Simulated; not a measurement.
# The substitutional impurity Bi_Al in AlN (P6_3mc) at charge 0

Aim: the structure, spin and electronic states of Bi_Al in AlN (P6_3mc) with charge 0. The model is a cell of 72 host atoms with 1 Al taken out and 1 Bi put in.

Method: plane-wave PAW DFT, r2SCAN; relaxation and single points of a defect supercell.

### 1. Set-up

The cell holds 72 atoms: 35 Al, 36 N and 1 Bi. Its edges and angles: a = 9.320 Å, b = 9.320 Å, c = 9.957 Å, α = 90.0°, β = 90.0°, γ = 120.0°. It derives from AlN (space group P6_3mc). Nearest the centre at fractional (0.444, 0.556, 0.500): Bi34 at 0.00 Å, N11 at 1.89 Å, N43 at 1.89 Å, N35 at 1.89 Å, N40 at 1.90 Å, Al9 at 3.07 Å, Al13 at 3.07 Å, Al41 at 3.07 Å.

As a file:

```xyz
72
Lattice="9.3201 0.0000 0.0000 -4.6600 8.0714 0.0000 0.0000 0.0000 9.9571" Properties=species:S:1:pos:R:3 pbc="T T T"
Al    1.5533    0.8968    2.4853
Al    0.0000    1.7937    4.9746
N     1.5533    0.8968    4.3851
N     0.0000    1.7937    1.8958
Al    1.5533    0.8968    7.4639
Al    0.0000    1.7937    9.9532
N     1.5533    0.8968    9.3637
N     0.0000    1.7937    6.8744
Al    0.0000    3.5873    2.4853
Al   -1.5533    4.4841    4.9746
N     0.0000    3.5873    4.3851
N    -1.5533    4.4841    1.8958
Al    0.0000    3.5873    7.4639
Al   -1.5533    4.4841    9.9532
N     0.0000    3.5873    9.3637
N    -1.5533    4.4841    6.8744
Al   -1.5533    6.2778    2.4853
Al   -3.1067    7.1746    4.9746
N    -1.5533    6.2778    4.3851
N    -3.1067    7.1746    1.8958
Al   -1.5533    6.2778    7.4639
Al   -3.1067    7.1746    9.9532
N    -1.5533    6.2778    9.3637
N    -3.1067    7.1746    6.8744
Al    4.6600    0.8968    2.4853
Al    3.1067    1.7937    4.9746
N     4.6600    0.8968    4.3851
N     3.1067    1.7937    1.8958
Al    4.6600    0.8968    7.4639
Al    3.1067    1.7937    9.9532
N     4.6600    0.8968    9.3637
N     3.1067    1.7937    6.8744
Al    3.1067    3.5873    2.4853
Bi    1.5533    4.4841    4.9746
N     3.1067    3.5873    4.3851
N     1.5533    4.4841    1.8958
Al    3.1067    3.5873    7.4639
Al    1.5533    4.4841    9.9532
N     3.1067    3.5873    9.3637
N     1.5533    4.4841    6.8744
Al    1.5533    6.2778    2.4853
Al    0.0000    7.1746    4.9746
N     1.5533    6.2778    4.3851
N     0.0000    7.1746    1.8958
Al    1.5533    6.2778    7.4639
Al    0.0000    7.1746    9.9532
N     1.5533    6.2778    9.3637
N     0.0000    7.1746    6.8744
Al    7.7667    0.8968    2.4853
Al    6.2134    1.7937    4.9746
N     7.7667    0.8968    4.3851
N     6.2134    1.7937    1.8958
Al    7.7667    0.8968    7.4639
Al    6.2134    1.7937    9.9532
N     7.7667    0.8968    9.3637
N     6.2134    1.7937    6.8744
Al    6.2134    3.5873    2.4853
Al    4.6600    4.4841    4.9746
N     6.2134    3.5873    4.3851
N     4.6600    4.4841    1.8958
Al    6.2134    3.5873    7.4639
Al    4.6600    4.4841    9.9532
N     6.2134    3.5873    9.3637
N     4.6600    4.4841    6.8744
Al    4.6600    6.2778    2.4853
Al    3.1067    7.1746    4.9746
N     4.6600    6.2778    4.3851
N     3.1067    7.1746    1.8958
Al    4.6600    6.2778    7.4639
Al    3.1067    7.1746    9.9532
N     4.6600    6.2778    9.3637
N     3.1067    7.1746    6.8744
```

The host's dielectric constants go in as inputs: (4.48, 4.48, 4.71) for the electrons alone, (8.13, 8.13, 9.66) with the ions, from a response run on this crystal (DFPT, PBEsol) at that run's own cell.

The cell's shortest repeat is 9.3 Å.

### 2. Relaxation, r2SCAN

Each atom starts 0.05 Å or so off its site in a random direction: a symmetric start keeps its symmetry, and would miss off-centre moves and Jahn–Teller distortions. Forces are taken at one point at (¼, ¼, ¼).

q0.relax/input.yaml reads:

```yaml
crystal:
  lattice:
    - [3.10669606, 3.0e-08, 0.0]
    - [-1.55334806, 2.6904777, 0.0]
    - [0.0, 0.0, 4.97856035]
  atoms:
    - { symbol: Al, position: [0.66666667, 0.33333333, 0.49920451] }
    - { symbol: Al, position: [0.33333333, 0.66666667, 0.99920451] }
    - { symbol: "N", position: [0.66666667, 0.33333333, 0.88079549] }
    - { symbol: "N", position: [0.33333333, 0.66666667, 0.38079549] }
  supercell: [3, 3, 2]
  defects: [{ substitution: { at: 33, symbol: Bi } }]
basis:
  ecutwfc: 500
  xc_grid: 2
hamiltonian:
  xc: r2scan
kpoints:
  mp_grid: { grid: [1, 1, 1], shift: [0.25, 0.25, 0.25] }
scf:
  occupations: { method: fixed }
  max_iter: 100
output:
  forces: true
  charged_corrections: { epsilon: [4.48, 4.48, 4.71], static_epsilon: [8.13, 8.13, 9.66] }
relax:
  f_tol: 0.02
  max_steps: 80
  random_displacement: { amplitude: 0.05, seed: 1999 }
checkpoint:
  write: "../q0.relax.run"
  compress: false
  write_wavefunctions: true
  write_every: 100000
```

Started as:

```bash
> dft run input.yaml --threads 4 --pin off --max-ram 7536MiB --backend cpu --events-out ev --progress --plain --runs-dir out
```

Numbers of over 12 decimals in the logs are rounded to 6 here.

What it wrote:

```text
[... repeated set-up lines and file paths are left out, and long positions are rounded to six places ...]
Engine: dft, aarch64-unknown-linux-gnu
Pseudopotentials: kind: paw
Pseudopotential: Al, paw, valence charge 3, recommended cutoff 500 eV (meta_gga), Al.paw
Pseudopotential: N, paw, valence charge 5, recommended cutoff 500 eV (meta_gga), N.paw
Pseudopotential: Bi, paw, valence charge 15, recommended cutoff 500 eV (meta_gga), Bi.paw
Functional definition: r2SCAN
  parameter k0 = 0.174
  parameter k1 = 0.065
  parameter a1 = 4.9479
  exchange = r2scan_x(k0 = k0, k1 = k1, a1 = a1)
  correlation = r2scan_c
Crystal: 72 atoms, lattice volume = 749.039 Å³
Basis set: ecut = 500 eV, 18913 PW (Γ), exchange–correlation on 144×144×150 points (8 copies of the dense FFT grid, shifted against one another)
Bands: 222, of which v1, the nominal top of the filled ones, is band 150 counted from 1 (149 counted from 0)
Symmetry: 1 space group operations
k-points: 1
Non-local potential: Al, projectors of the file, l = 0: 2, l = 1: 2, l = 2: 1
Non-local potential: N, projectors of the file, l = 0: 2, l = 1: 2, l = 2: 1
Non-local potential: Bi, projectors of the file, l = 0: 2, l = 1: 2, l = 2: 2, l = 3: 2
PAW form: soft (Blöchl's): semilocal exchange-correlation on the pseudo side does not see the compensation charge
PAW frozen core: Al, regenerated for the run's functional (the file was generated under x = pbe(κ = 0.804, μ = 0.219515), c = pbe(β = 0.066725))
PAW frozen core: N, regenerated for the run's functional (the file was generated under x = pbe(κ = 0.804, μ = 0.219515), c = pbe(β = 0.066725))
PAW frozen core: Bi, regenerated for the run's functional (the file was generated under x = pbe(κ = 0.804, μ = 0.219515), c = pbe(β = 0.066725))
PAW one-centre angular grid: Al, 302 points (default); XC on 160 Gauss nodes
PAW one-centre angular grid: N, 302 points (default); XC on 160 Gauss nodes
PAW one-centre angular grid: Bi, 590 points (default); XC on 160 Gauss nodes
Initial density: superposition of atomic densities (neutral atoms: chi_scale 0, normalization atom), corrected by the library's trained network
Initial wavefunctions: pseudopotential atomic-orbital guess
Functional: x = r2scan, c = r2scan; τ floored in thin density (d = 2e-4 eV/Å³)
SCF iter   1: F=—  HF=-45277.908857 eV  |F-HF|=—  |Δ(HF+E_count)|=         —  Δρ=1.48e-2  dr2=3.12e0  dr2_τ=5.90e0  ethr=1.77e-3  ⟨swp⟩=5.0  Hψ=759  notcnv=0  defer=69
preconditioner: auto → Resta (q_TF=auto, 2.342 Å⁻¹)  ε∞=3.6  [insulator: Δε(μ)=1.543 eV  Ē_g=14.303 eV  n_scr=162 (ndim 8)  ℏωp=23.1 eV  f_vac=0.000  ε∞_Penn≈3.6]
SCF iter   2: F=—  HF=-45279.833039 eV  |F-HF|=—  |Δ(HF+E_count)|=    1.92e0  Δρ=7.59e-3  dr2=4.75e-1  dr2_τ=3.19e-2  ethr=1.04e-3  ⟨swp⟩=3.0  Hψ=382  notcnv=0  defer=70
SCF iter   3: F=—  HF=-45279.758101 eV  |F-HF|=—  |Δ(HF+E_count)|=   7.49e-2  Δρ=2.81e-3  dr2=5.21e-2  dr2_τ=7.37e-3  ethr=1.58e-4  ⟨swp⟩=2.0  Hψ=341  notcnv=0  defer=70
SCF iter   4: F=—  HF=-45279.753636 eV  |F-HF|=—  |Δ(HF+E_count)|=   4.46e-3  Δρ=8.48e-4  dr2=5.71e-3  dr2_τ=9.98e-4  ethr=1.74e-5  ⟨swp⟩=3.0  Hψ=268  notcnv=0  defer=70
SCF iter   5: F=—  HF=-45279.753226 eV  |F-HF|=—  |Δ(HF+E_count)|=   4.11e-4  Δρ=2.29e-4  dr2=3.30e-4  dr2_τ=3.65e-5  ethr=1.90e-6  ⟨swp⟩=2.0  Hψ=369  notcnv=0  defer=70
SCF iter   6: F=—  HF=-45279.753409 eV  |F-HF|=—  |Δ(HF+E_count)|=   1.84e-4  Δρ=8.71e-5  dr2=5.61e-5  dr2_τ=7.91e-6  ethr=1.10e-7  ⟨swp⟩=2.0  Hψ=305  notcnv=0  defer=70
SCF iter   7: F=-45279.753408 eV  HF=-45279.753410 eV  |F-HF|=2.21e-6  |Δ(HF+E_count)|=   7.04e-7  Δρ=2.86e-5  dr2=6.22e-6  dr2_τ=7.96e-7  ethr=3.33e-9  ⟨swp⟩=5.0  Hψ=784  notcnv=0
SCF 1 converged in 7 iterations: F = -45279.753408 eV  dr2 = 6.22e-6
  greatest PAW one-centre occupation: 0.989 electrons in one spin orbital (limit 2), on the Bi atom at site 33 (counted from 0), in its partial waves of l = 2
relax step   1: F+E_penalty+E_count = -45279.75340768 eV  Δ(F+E_penalty+E_count) = +0.000e0 eV  max|allowed force component| = 1.105e1 eV/Å  Δτ_max = 0.0000 Å  (7 SCF iters, dr2 threshold 1.00e-5 eV, accepted)
[... the SCF cycles and remarks between the steps are left out from here to the last step ...]
relax step   2: F+E_penalty+E_count = -45286.42502115 eV  Δ(F+E_penalty+E_count) = -6.672e0 eV  max|allowed force component| = 4.885e0 eV/Å  Δτ_max = 0.1948 Å  (6 SCF iters, dr2 threshold 1.00e-4 eV, accepted)
relax step   3: F+E_penalty+E_count = -45288.90593010 eV  Δ(F+E_penalty+E_count) = -2.481e0 eV  max|allowed force component| = 7.772e-1 eV/Å  Δτ_max = 0.1996 Å  (6 SCF iters, dr2 threshold 1.00e-4 eV, accepted)
relax step   4: F+E_penalty+E_count = -45289.09385416 eV  Δ(F+E_penalty+E_count) = -1.879e-1 eV  max|allowed force component| = 4.301e-1 eV/Å  Δτ_max = 0.2000 Å  (6 SCF iters, dr2 threshold 3.78e-5 eV, accepted)
relax step   5: F+E_penalty+E_count = -45289.12202147 eV  Δ(F+E_penalty+E_count) = -2.817e-2 eV  max|allowed force component| = 5.125e-1 eV/Å  Δτ_max = 0.1274 Å  (6 SCF iters, dr2 threshold 1.16e-5 eV, accepted)
relax step   6: F+E_penalty+E_count = -45289.14731569 eV  Δ(F+E_penalty+E_count) = -2.529e-2 eV  max|allowed force component| = 9.383e-2 eV/Å  Δτ_max = 0.0324 Å  (4 SCF iters, dr2 threshold 8.05e-5 eV, accepted)
relax step   7: F+E_penalty+E_count = -45289.14950160 eV  Δ(F+E_penalty+E_count) = -2.186e-3 eV  max|allowed force component| = 5.229e-2 eV/Å  Δτ_max = 0.0227 Å  (6 SCF iters, dr2 threshold 5.50e-7 eV, accepted)
relax step   8: F+E_penalty+E_count = -45289.14975387 eV  Δ(F+E_penalty+E_count) = -2.523e-4 eV  max|allowed force component| = 4.429e-2 eV/Å  Δτ_max = 0.0104 Å  (6 SCF iters, accepted)
relax step   9: F+E_penalty+E_count = -45289.14975164 eV  Δ(F+E_penalty+E_count) = +2.226e-6 eV  max|allowed force component| = 2.341e-2 eV/Å  Δτ_max = 0.0062 Å  (5 SCF iters, dr2 threshold 6.09e-7 eV, rejected (line search))
SCF iter   1: F=—  HF=-45289.150767 eV  |F-HF|=—  |Δ(HF+E_count)|=         —  Δρ=2.64e-4  dr2=6.12e-4  dr2_τ=2.58e-3  ethr=2.23e-6  ⟨swp⟩=5.0  Hψ=430  notcnv=0  defer=70
SCF iter   2: F=—  HF=-45289.150813 eV  |F-HF|=—  |Δ(HF+E_count)|=   4.67e-5  Δρ=1.44e-4  dr2=1.69e-4  dr2_τ=3.75e-6  ethr=2.04e-7  ⟨swp⟩=2.0  Hψ=382  notcnv=0  defer=65
SCF iter   3: F=—  HF=-45289.150787 eV  |F-HF|=—  |Δ(HF+E_count)|=   2.67e-5  Δρ=6.41e-5  dr2=3.71e-5  dr2_τ=4.76e-6  ethr=5.64e-8  ⟨swp⟩=2.0  Hψ=292  notcnv=0  defer=64
SCF iter   4: F=—  HF=-45289.150172 eV  |F-HF|=—  |Δ(HF+E_count)|=   6.15e-4  Δρ=1.81e-5  dr2=1.54e-6  dr2_τ=1.84e-7  ethr=1.24e-8  ⟨swp⟩=2.0  Hψ=308  notcnv=0  defer=64
SCF iter   5: F=—  HF=-45289.150172 eV  |F-HF|=—  |Δ(HF+E_count)|=   3.61e-7  Δρ=7.28e-6  dr2=2.66e-7  dr2_τ=2.81e-8  ethr=5.12e-10  ⟨swp⟩=2.0  Hψ=308  notcnv=0  defer=64
SCF iter   6: F=-45289.150172 eV  HF=-45289.150172 eV  |F-HF|=4.98e-9  |Δ(HF+E_count)|=   1.28e-7  Δρ=1.19e-6  dr2=1.16e-8  dr2_τ=9.20e-10  ethr=3.33e-11  ⟨swp⟩=5.0  Hψ=677  notcnv=0
SCF 10 converged in 6 iterations: F = -45289.150172 eV  dr2 = 1.16e-8
relax step  10: F+E_penalty+E_count = -45289.15017215 eV  Δ(F+E_penalty+E_count) = -4.183e-4 eV  max|allowed force component| = 7.931e-3 eV/Å  Δτ_max = 0.0030 Å  (6 SCF iters, accepted)
NSCF: frozen V_eff on 1 k-points
the band table was solved once a step of the walk had ended and its energy, with any forces and stress, was formed, with the checks that follow a solve (1203 applications of the Hamiltonian). They found nothing against the state; [...]
iter 1 solved again at ethr=3.87e-12 eV; its pass at ethr=3.10e-3 eV (dr2=1.16e-8 eV) is discarded
SCF iter   1: F=—  HF=-45289.150172 eV  |F-HF|=—  |Δ(HF+E_count)|=         —  Δρ=1.19e-6  dr2=1.16e-8  dr2_τ=9.18e-10  ethr=3.87e-12  ⟨swp⟩=2.0  Hψ=620  notcnv=0
SCF iter   2: F=-45289.150172 eV  HF=-45289.150172 eV  |F-HF|=8.66e-10  |Δ(HF+E_count)|=  6.77e-10  Δρ=5.09e-7  dr2=1.55e-9  dr2_τ=2.02e-10  ethr=3.86e-12  ⟨swp⟩=3.0  Hψ=526  notcnv=0
SCF 11 converged in 2 iterations: F = -45289.150172 eV  dr2 = 1.55e-9
NSCF: frozen V_eff on 1 k-points
the band table was solved once a step of the walk had ended and its energy, with any forces and stress, was formed, with the checks that follow a solve (807 applications of the Hamiltonian). They found nothing against the state; [...]
SCF converged after 2 iterations
Free energy (F): -45289.150172 eV
Harris-Foulkes:  -45289.150172 eV  (|F-HF|=8.66e-10)
Internal energy: -45289.150172 eV  (E = F + TS)
E sigma→0 (E₀):  -45289.150172 eV
Fermi energy:    9.245336 eV
--- Per-component energies (eV) ---
  E_band       = 375.950692
  E_kinetic    = 6080.039147
  E_local      = -9764.034476  (includes V_loc(G=0)·N_el)
  E_nonlocal   = 2515.495011
  E_hartree    = 3436.134360
  E_xc         = -3672.000788
  E_vxc        = -4427.505178  (∫ρ·V_xc dr)
  E_paw        = -31905.676206  (= ΣΔE_a)
  E_vpaw       = -1140.377185  (= ΣTr[D̂ρ^β])
  E_aug_tail   = 0.000395  (compensation charges beyond the density's cutoff)
  E_vtau       = 240.064253  (kinetic-family band-sum trace: ∫τ·v_τ [+ j·A + Jᵃ·Aᵃ] dr)
  E_ewald      = -11976.815057
  E_core_change = -2.292560  (= ΣΔE_core)
  E_smearing   = -0.000000  (= −TS)
  E_closure    = 0.000000  (closes the sum)
  Σ components = -45289.150172   (vs F -45289.150172, Δ=0.00e0)
--- Forces (eV/Å), atoms counted from 1 ---
  atom   1  Al    -0.00046241     0.00097809     0.00008289
  atom   2  Al     0.00030772     0.00009140     0.00004568
  [... 6 atoms left out ...]
  atom   9  Al    -0.00086839     0.00111697     0.00106480
  [... 1 atom left out ...]
  atom  11  N     -0.00019208     0.00088416    -0.00107673
  [... 1 atom left out ...]
  atom  13  Al     0.00174374     0.00016510     0.00155665
  [... 19 atoms left out ...]
  atom  33  Al    -0.00228292     0.00088158     0.00082740
  atom  34  Bi    -0.00077572     0.00084634     0.00370466
  atom  35  N     -0.00794882     0.00389238    -0.00098675
  [... 4 atoms left out ...]
  atom  40  N     -0.00441718     0.00172291     0.00113150
  atom  41  Al    -0.00134228     0.00037479     0.00135451
  [... 1 atom left out ...]
  atom  43  N      0.00057478     0.00091196    -0.00129955
  [... 1 atom left out ...]
  atom  45  Al    -0.00073724    -0.00145436     0.00134052
  [... 27 atoms left out ...]
  max |Σ_I F_I| component: 7.90e-3 eV/Å
--- Band table (eV) ---
  k-point 0: bands = ["-14.7606", "-14.7565", "-14.6743", "-14.6412", [... 214 left out ...] "18.2736", "18.3939", "18.4761", "18.6204"]
--- Relaxed structure (10 steps of the walk, 9 accepted, 0 SCFs on fresh bases) ---
  F+E_penalty+E_count = -45289.15017215 eV   max|allowed force component| = 7.931e-3 eV/Å
  atoms:
    - { symbol: Al, position: [0.221444, 0.109831, 0.249062] }
    - { symbol: Al, position: [0.106113, 0.218354, 0.497853] }
    [... 6 atoms left out ...]
    - { symbol: Al, position: [0.218600, 0.442330, 0.236400] }
    [... 1 atom left out ...]
    - { symbol: N, position: [0.192607, 0.429524, 0.423618] }
    [... 1 atom left out ...]
    - { symbol: Al, position: [0.215028, 0.440620, 0.763403] }
    [... 19 atoms left out ...]
    - { symbol: Al, position: [0.556847, 0.442360, 0.236452] }
    - { symbol: Bi, position: [0.443717, 0.555273, 0.509365] }
    - { symbol: N, position: [0.569127, 0.430156, 0.423745] }
    [... 4 atoms left out ...]
    - { symbol: N, position: [0.444116, 0.555091, 0.755275] }
    - { symbol: Al, position: [0.556839, 0.780557, 0.236426] }
    [... 1 atom left out ...]
    - { symbol: N, position: [0.569566, 0.806384, 0.423681] }
    [... 1 atom left out ...]
    - { symbol: Al, position: [0.558543, 0.784182, 0.763400] }
    [... 27 atoms left out ...]
```

Wall time 2.2 min (4 threads of Arm Neoverse V1, shared host); peak memory 1.7 GiB.

The steps of the relaxation:

```
step  energy less that of the first step (eV)  largest force component (eV/Å)
   1                                   0.0000                         11.0464
   2                                  -6.6716                          4.8850
   3                                  -9.1525                          0.7772
   4                                  -9.3404                          0.4301
   5                                  -9.3686                          0.5125
   6                                  -9.3939                          0.0938
   7                                  -9.3961                          0.0523
   8                                  -9.3963                          0.0443
   9                                  -9.3963                          0.0234
  10                                  -9.3968                          0.0079
```

Relaxation step 9 was tried and not accepted.

The atoms that moved most (Å, from the sites as typed, ahead of the random displacement, the mean shift of all atoms taken out):

```
atom      dx      dy      dz  length
 N40   0.001   0.000   0.649   0.649
 N11  -0.205  -0.117  -0.164   0.287
 N43  -0.001   0.234  -0.164   0.286
 N35   0.195  -0.112  -0.163   0.278
Al38   0.000   0.000  -0.160   0.160
Al45   0.000   0.055   0.140   0.151
Al13  -0.047  -0.028   0.140   0.151
Al37   0.046  -0.026   0.139   0.149
```

The largest force component ends at 0.0079 eV/Å, within the tolerance of 0.02 eV/Å. The energy fell by 9.40 eV, counted from the randomly displaced start.

Neighbours of Bi34 at the end:

```
atom  distance (Å)
 N35         2.194
 N43         2.199
 N11         2.199
 N40         2.449
Al13         3.131
Al45         3.132
Al37         3.133
Al10         3.144
Al42         3.145
 Al2         3.145
Al66         3.147
Al26         3.147
Al58         3.148
```

(Part 1 of 2 ends here.)

[Logs are printed without paths, hosts, clocks, repeated set-up lines and the standing remarks that a program may print on its own settings, such as how far it seeks lower states.]

[Hosts, paths, dates, database ids (printed as entryN), source tags and the programs' standing remarks are cut or masked in the printed files.]

[A defect's name tells the site on which it was built; relaxed atoms can leave that site.]

[For some hosts the program warned that the k-mesh of the response run may be too coarse for force constants and the static dielectric constant; such warnings are not shown here.]
